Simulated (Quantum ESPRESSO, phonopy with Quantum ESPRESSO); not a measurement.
## Phonon transport in BP (F-43m) with pw.x and phono3py

Wanted: κ(T) of BP with its sensitivity to mesh, solver and scattering.

Calculated with Quantum ESPRESSO 7.5; DFT PBE, scalar-relativistic, plane waves, GBRV ultrasoft pseudopotentials.

Most raw output is cut from this account.

### 1. The structure

It takes space group F-43m (No. 216, cubic). The conventional cell has a = 4.538 Å, b = 4.538 Å, c = 4.538 Å, α = 90.00°, β = 90.00°, γ = 90.00°. Nearest to B lie 4 P at 1.97 Å. Nearest to P lie 4 B at 1.97 Å. Farther neighbours are not listed.

### 2. Probe on a coarse mesh

Before spending time, one coarse run tells the gap and the pressure of the starting cell.

probe.in

```
&control
   calculation = 'scf'
   prefix = 'x'
   outdir = './tmp'
   pseudo_dir = './pseudo'
   tprnfor = .true.
   tstress = .true.
   verbosity = 'high'
/
&system
   ibrav = 0
   nat = 2
   ntyp = 2
   ecutwfc = 40.0
   ecutrho = 240.0
   occupations = 'smearing'
   smearing = 'gaussian'
   degauss = 0.01
/
&electrons
   conv_thr = 1.0d-07
   mixing_beta = 0.7
   electron_maxstep = 100
/
ATOMIC_SPECIES
 B      10.8100  B.upf
 P      30.9738  P.upf
CELL_PARAMETERS angstrom
     0.000000000    2.269000000    2.269000000
     2.269000000    0.000000000    2.269000000
     2.269000000    2.269000000    0.000000000
ATOMIC_POSITIONS crystal
 B      0.000000000   0.000000000   0.000000000
 P      0.250000000   0.250000000   0.250000000
K_POINTS automatic
 6 6 6 0 0 0
```

Run with:

```console
OMP_NUM_THREADS=1 mpirun -n 8 pw.x -nk 8 -in probe.in > probe.out
```

Elapsed: 1.1 s, on 8 MPI ranks of Arm Neoverse V2, shared host.

A gap read on the k-mesh alone can miss the band edges.

This step gave:

* volume per atom: 11.68 Å³
* pressure: 1.053 GPa
* gap on the k-mesh: 1.345 eV

The start is under 1.1 GPa at this level and looks like an insulator or semiconductor on this mesh.

### 3. Relaxation

Phonons are second derivatives about a minimum, so cell and atoms are relaxed first, inside the symmetry of the start.

relax.in

```
&control
   calculation = 'vc-relax'
   prefix = 'x'
   outdir = './tmp'
   pseudo_dir = './pseudo'
   tprnfor = .true.
   tstress = .true.
   forc_conv_thr = 2.0d-05
   etot_conv_thr = 1.0d-07
   nstep = 40
/
&system
   ibrav = 0
   nat = 2
   ntyp = 2
   ecutwfc = 40.0
   ecutrho = 240.0
   occupations = 'fixed'
   nbnd = 6
/
&electrons
   conv_thr = 1.0d-11
   mixing_beta = 0.7
   electron_maxstep = 100
/
&ions
/
&cell
   press_conv_thr = 0.1
/
ATOMIC_SPECIES
 B      10.8100  B.upf
 P      30.9738  P.upf
CELL_PARAMETERS angstrom
     0.000000000    2.269000000    2.269000000
     2.269000000    0.000000000    2.269000000
     2.269000000    2.269000000    0.000000000
ATOMIC_POSITIONS crystal
 B      0.000000000   0.000000000   0.000000000
 P      0.250000000   0.250000000   0.250000000
K_POINTS automatic
 10 10 10 0 0 0
```

Run with:

```console
OMP_NUM_THREADS=1 mpirun -n 8 pw.x -nk 8 -in relax.in > relax.out
```

Wall time 3.4 s (8 MPI ranks); 27 s of CPU time.

Step by step:

```tsv
step	energy less that of the first step (eV)	largest force (eV/Å)	volume (Å³)
1	0.0000	0.0000	23.36
2	-0.0004	0.0000	23.47
3	-0.0004	0.0000	23.49
4	-0.0004	0.0000	23.49
5	-0.0004	0.0000	23.49
```

```tsv
conventional cell, symmetrised	before	after	change
a (Å)	4.538	4.547	+0.2 %
b (Å)	4.538	4.547	+0.2 %
c (Å)	4.538	4.547	+0.2 %
volume (Å³/atom)	11.68	11.75	+0.6 %
```

Final coordinates:

```cif
data_structure
_symmetry_space_group_name_H-M 'P 1'
_symmetry_Int_Tables_number 1
_cell_length_a 3.2149
_cell_length_b 3.2149
_cell_length_c 3.2149
_cell_angle_alpha 60.000
_cell_angle_beta 60.000
_cell_angle_gamma 60.000
_cell_volume 23.49
loop_
_atom_site_label
_atom_site_type_symbol
_atom_site_fract_x
_atom_site_fract_y
_atom_site_fract_z
_atom_site_occupancy
B1 B 0.00000 0.00000 0.00000 1
P2 P 0.25000 0.25000 0.25000 1
```

This step gave:

| Item | Value |
| --- | --- |
| volume per atom | 11.75 Å³ |
| pressure | 0.002 GPa |
| gap on the k-mesh | 1.260 eV |

After the last step pw.x solved the final cell once more on a basis chosen for it, which moves the energy without moving the atoms.

### 4. Ground state at this cell

A tight ground state at this cell gives the energy of this member; its pressure is the stress at this cutoff, which can carry an offset from the finite basis.

scf.in

```
&control
   calculation = 'scf'
   prefix = 'x'
   outdir = './tmp'
   pseudo_dir = './pseudo'
   tprnfor = .true.
   tstress = .true.
/
&system
   ibrav = 0
   nat = 2
   ntyp = 2
   ecutwfc = 40.0
   ecutrho = 240.0
   occupations = 'fixed'
   nbnd = 6
/
&electrons
   conv_thr = 1.0d-12
   mixing_beta = 0.7
   electron_maxstep = 100
/
ATOMIC_SPECIES
 B      10.8100  B.upf
 P      30.9738  P.upf
CELL_PARAMETERS angstrom
     0.000000000    2.273000000    2.273000000
     2.273000000    0.000000000    2.273000000
     2.273000000    2.273000000    0.000000000
ATOMIC_POSITIONS crystal
 B      0.000000000   0.000000000   0.000000000
 P      0.250000000   0.250000000   0.250000000
K_POINTS automatic
 12 12 12 0 0 0
```

Run with:

```console
OMP_NUM_THREADS=1 mpirun -n 8 pw.x -nk 8 -in scf.in > scf.out
```

Run time: 1.8 s. Hardware: 8 MPI ranks; 14 s of CPU time.

This step gave:

| Quantity | Value |
| --- | --- |
| volume per atom | 11.74 Å³ |
| pressure | 0.05300 GPa |
| gap on the k-mesh | 1.256 eV |

On a basis chosen for the relaxed cell the pressure is 0.053 GPa, small enough for phonons.

### 5. Zone-centre response

In a polar crystal the Born charges and ε∞ give the long-range dipole term that a finite supercell misses. They are those of this k-mesh and were not tested on a denser one; where the gap is small they converge slowly, and the LO modes with them.

ph.in

```
phonons
&inputph
   prefix = 'x'
   outdir = './tmp'
   fildyn = 'x.dyn'
   tr2_ph = 1.0d-18
   epsil = .true.
/
0.000000000 0.000000000 0.000000000
```

scf.in is that of step 4.

Run with:

```console
OMP_NUM_THREADS=1 mpirun -n 8 ph.x -nk 8 -in ph.in > ph.out
```

Elapsed: 14 s, on 8 MPI ranks.

Numbers from this step:

```yaml
gamma_frequencies: 22.24, 22.24, 22.24, 800.9, 800.9, 800.9 cm⁻¹ (negative: imaginary)
gamma_symmetry: T_2 G_15 P_4 I+R, T_2 G_15 P_4 I+R, T_2 G_15 P_4 I+R, T_2 G_15 P_4 I+R, T_2 G_15 P_4 I+R, T_2 G_15 P_4 I+R
```

ε∞:

```
9.18 0.00 0.00
0.00 9.18 0.00
0.00 0.00 9.18
```

Born charge (rows field, columns displacement), before the sum rule (e), principal values of the symmetric part by kind of site:

```tsv
atom	atoms with these values	low	middle	high	mean
B1	1	-0.4922	-0.4922	-0.4922	-0.4922
P2	1	0.4901	0.4901	0.4901	0.4901
```

In full for P2:

```
0.4901 0.0000 0.0000
0.0000 0.4901 0.0000
0.0000 0.0000 0.4901
```

The Born charges sum to zero within 0.0021 e; the rest is removed before use. Acoustic frequencies in this log differ from zero by the error of the sum rule, which ph.x does not impose.

### 6. A displaced supercell

One atom (for the harmonic constants) or a pair of atoms (for the cubic ones) is moved by a few hundredths of an ångström; the forces on all atoms give a column of force constants. The threshold is tight because the forces are small.

System of this step: BP. The cell holds 54 atoms: 27 B and 27 P. Its edges and angles: a = 9.644 Å, b = 9.644 Å, c = 9.644 Å, α = 60.0°, β = 60.0°, γ = 60.0°. It derives from BP, repeated 3×3×3.

disp-00001.in

```
&control
   calculation = 'scf'
   prefix = 'x'
   outdir = './tmp'
   pseudo_dir = './pseudo'
   tprnfor = .true.
   disk_io = 'none'
/
&system
   ibrav = 0
   nat = 54
   ntyp = 2
   ecutwfc = 40.0
   ecutrho = 240.0
   occupations = 'fixed'
   nbnd = 110
/
&electrons
   conv_thr = 1.0d-11
   mixing_beta = 0.7
   electron_maxstep = 100
/
ATOMIC_SPECIES
 B      10.8100  B.upf
 P      30.9738  P.upf
CELL_PARAMETERS angstrom
     0.000000000    6.819000000    6.819000000
     6.819000000    0.000000000    6.819000000
     6.819000000    6.819000000    0.000000000
ATOMIC_POSITIONS crystal
 B      0.002073931   0.000000000   0.000000000
 B      0.333333333   0.000000000   0.000000000
 B      0.666666667   0.000000000   0.000000000
 B      0.000000000   0.333333333   0.000000000
 B      0.333333333   0.333333333   0.000000000
 B      0.666666667   0.333333333   0.000000000
 B      0.000000000   0.666666667   0.000000000
 B      0.333333333   0.666666667   0.000000000
[... 42 atom lines left out ...]
 P      0.750000000   0.416666667   0.750000000
 P      0.083333333   0.750000000   0.750000000
 P      0.416666667   0.750000000   0.750000000
 P      0.750000000   0.750000000   0.750000000
K_POINTS automatic
 3 3 3 0 0 0
```

Run with:

```console
OMP_NUM_THREADS=1 mpirun -n 4 pw.x -nk 4 -in disp-00001.in > disp-00001.out
```

Wall time 11 min (4 MPI ranks).

Numbers from this step:

| Quantity | Value |
| --- | --- |
| gap on the k-mesh | 1.272 eV |

At this level the gap is 1.27 eV on the k-mesh of the self-consistent run, which can miss the band edges.

### 7. Harmonic phonons by phonopy

This step: DFT PBE, scalar-relativistic, plane waves, GBRV ultrasoft pseudopotentials (phonopy with Quantum ESPRESSO 4.10.0 / 7.5).

It took 11 min on 8 threads; 89 min of CPU time.

Numbers from this step:

* point group: -43m
* highest frequency: 806 cm⁻¹
* Debye temperature from the second moment: 1079 K
* lowest frequency on the path: 0 cm⁻¹
* zero-point energy: 0.2004 eV/cell
* Γ frequencies: 0, 0, 0, 800.6, 800.6, 800.6 cm⁻¹ (negative: imaginary)

Phonopy, LO-TO term from ph.x's tensors. The phonon branches at the labelled points (cm⁻¹):

```tsv
point	branch 1	branch 2	branch 3	branch 4	branch 5	branch 6
Γ	0	0	0	801	801	805
halfway	238	238	363	750	750	802
X	311	311	522	688	688	779
halfway	310	340	508	683	692	778
U	304	398	471	671	703	779
jump to K	304	398	471	671	703	779
halfway	213	269	370	755	765	784
Γ	0	0	0	801	801	805
halfway	177	177	347	776	776	788
L	226	226	501	753	754	754
halfway	282	345	475	694	729	775
W	351	400	446	677	692	774
halfway	331	345	495	683	690	777
X	311	311	522	688	688	779
```

The modes has structure finer than the step of the table below, so its rows give means over 20 cm⁻¹, whole bins alone (the curve runs from -10 to 840 cm⁻¹). Peaks (cm⁻¹: height): B 776.0: 0.0452; P 305.5: 0.0132, 460.6: 0.0137, 776.0: 0.00683.

Phonopy on the run's constants, 21x21x21 mesh, Gaussian sigma 6.1 cm⁻¹. Table of modes by wavenumber; means over each step; values in 1/cm⁻¹/cell:

```tsv
wavenumber (cm⁻¹)	B	P
0	2.7e-6	1.0e-5
20	6.5e-7	4.9e-6
40	2.4e-5	7.2e-5
60	4.4e-5	1.2e-4
80	1.2e-4	3.4e-4
100	1.3e-4	3.9e-4
120	2.4e-4	7.3e-4
140	3.4e-4	0.00104
160	4.3e-4	0.00133
180	6.9e-4	0.00220
200	9.6e-4	0.00313
220	0.00159	0.00539
240	0.00221	0.00779
260	0.00236	0.00874
280	0.00260	0.0103
300	0.00281	0.0122
320	0.00221	0.0105
340	0.00142	0.00733
360	0.00111	0.00596
380	0.00103	0.00593
400	9.3e-4	0.00558
420	5.9e-4	0.00402
440	6.4e-4	0.00760
460	7.2e-4	0.0129
480	3.7e-4	0.00873
500	9.7e-5	0.00333
520	1.1e-5	6.2e-4
540	0	1.0e-5
560	0	0
580	0	0
600	0	0
620	0	0
640	1.1e-6	0
660	0.00163	6.5e-5
680	0.0124	0.00105
700	0.0166	0.00290
720	0.0171	0.00370
740	0.0165	0.00414
760	0.0172	0.00404
780	0.0354	0.00565
800	0.00901	0.00205
820	4.0e-4	1.2e-4
```

Harmonic. Thermo, by row:

```tsv
T (K)	F_vib (meV/atom)	S (J/mol-atom/K)	C_V (J/mol-atom/K)
0	100.2	0	0
50	100.2	0.108	0.4
100	99.95	1.086	3.027
150	98.93	2.946	6.383
200	96.82	5.23	9.606
250	93.48	7.688	12.45
300	88.85	10.17	14.78
350	82.95	12.6	16.64
400	75.82	14.91	18.09
450	67.51	17.11	19.23
500	58.1	19.19	20.12
550	47.65	21.14	20.84
600	36.21	22.98	21.41
650	23.85	24.71	21.87
700	10.62	26.35	22.25
750	-3.44	27.89	22.57
800	-18.28	29.36	22.84
850	-33.86	30.75	23.06
900	-50.14	32.07	23.25
950	-67.09	33.34	23.42
1000	-84.68	34.54	23.56
```

No LO-TO term. Modes at Γ, with each element's share of the kinetic energy:

```tsv
mode	frequency (cm⁻¹)	symmetry	B %	P %
1	0.0	T2	26	74
2	0.0	T2	26	74
3	0.0	T2	26	74
4	800.6	T2	74	26
5	800.6	T2	74	26
6	800.6	T2	74	26
```

Displacements in mode 5 (800.6 cm⁻¹), the largest set to 1:
```
B1   0.00  1.00  0.40
P2   0.00 -0.35 -0.14
```

No mode is imaginary beyond numerical noise along the path.

The time given is that of the 2 pw.x runs on displaced cells behind this step.

### 8. What came out

```json
{
  "κ at 300 K": "not obtained"
}
```

The third-order batch did not finish on sound settings.

[Logs are printed without paths, hosts, clocks, repeated set-up lines and the standing remarks that a program may print on its own settings, such as how far it seeks lower states.]

[Hosts, paths, dates, database ids (printed as entryN), source tags and the programs' standing remarks are cut or masked in the printed files.]

[A step with changed settings may run another functional than the one named; its input shows which.]

[Of the runs on displaced cells, only some may be shown.]
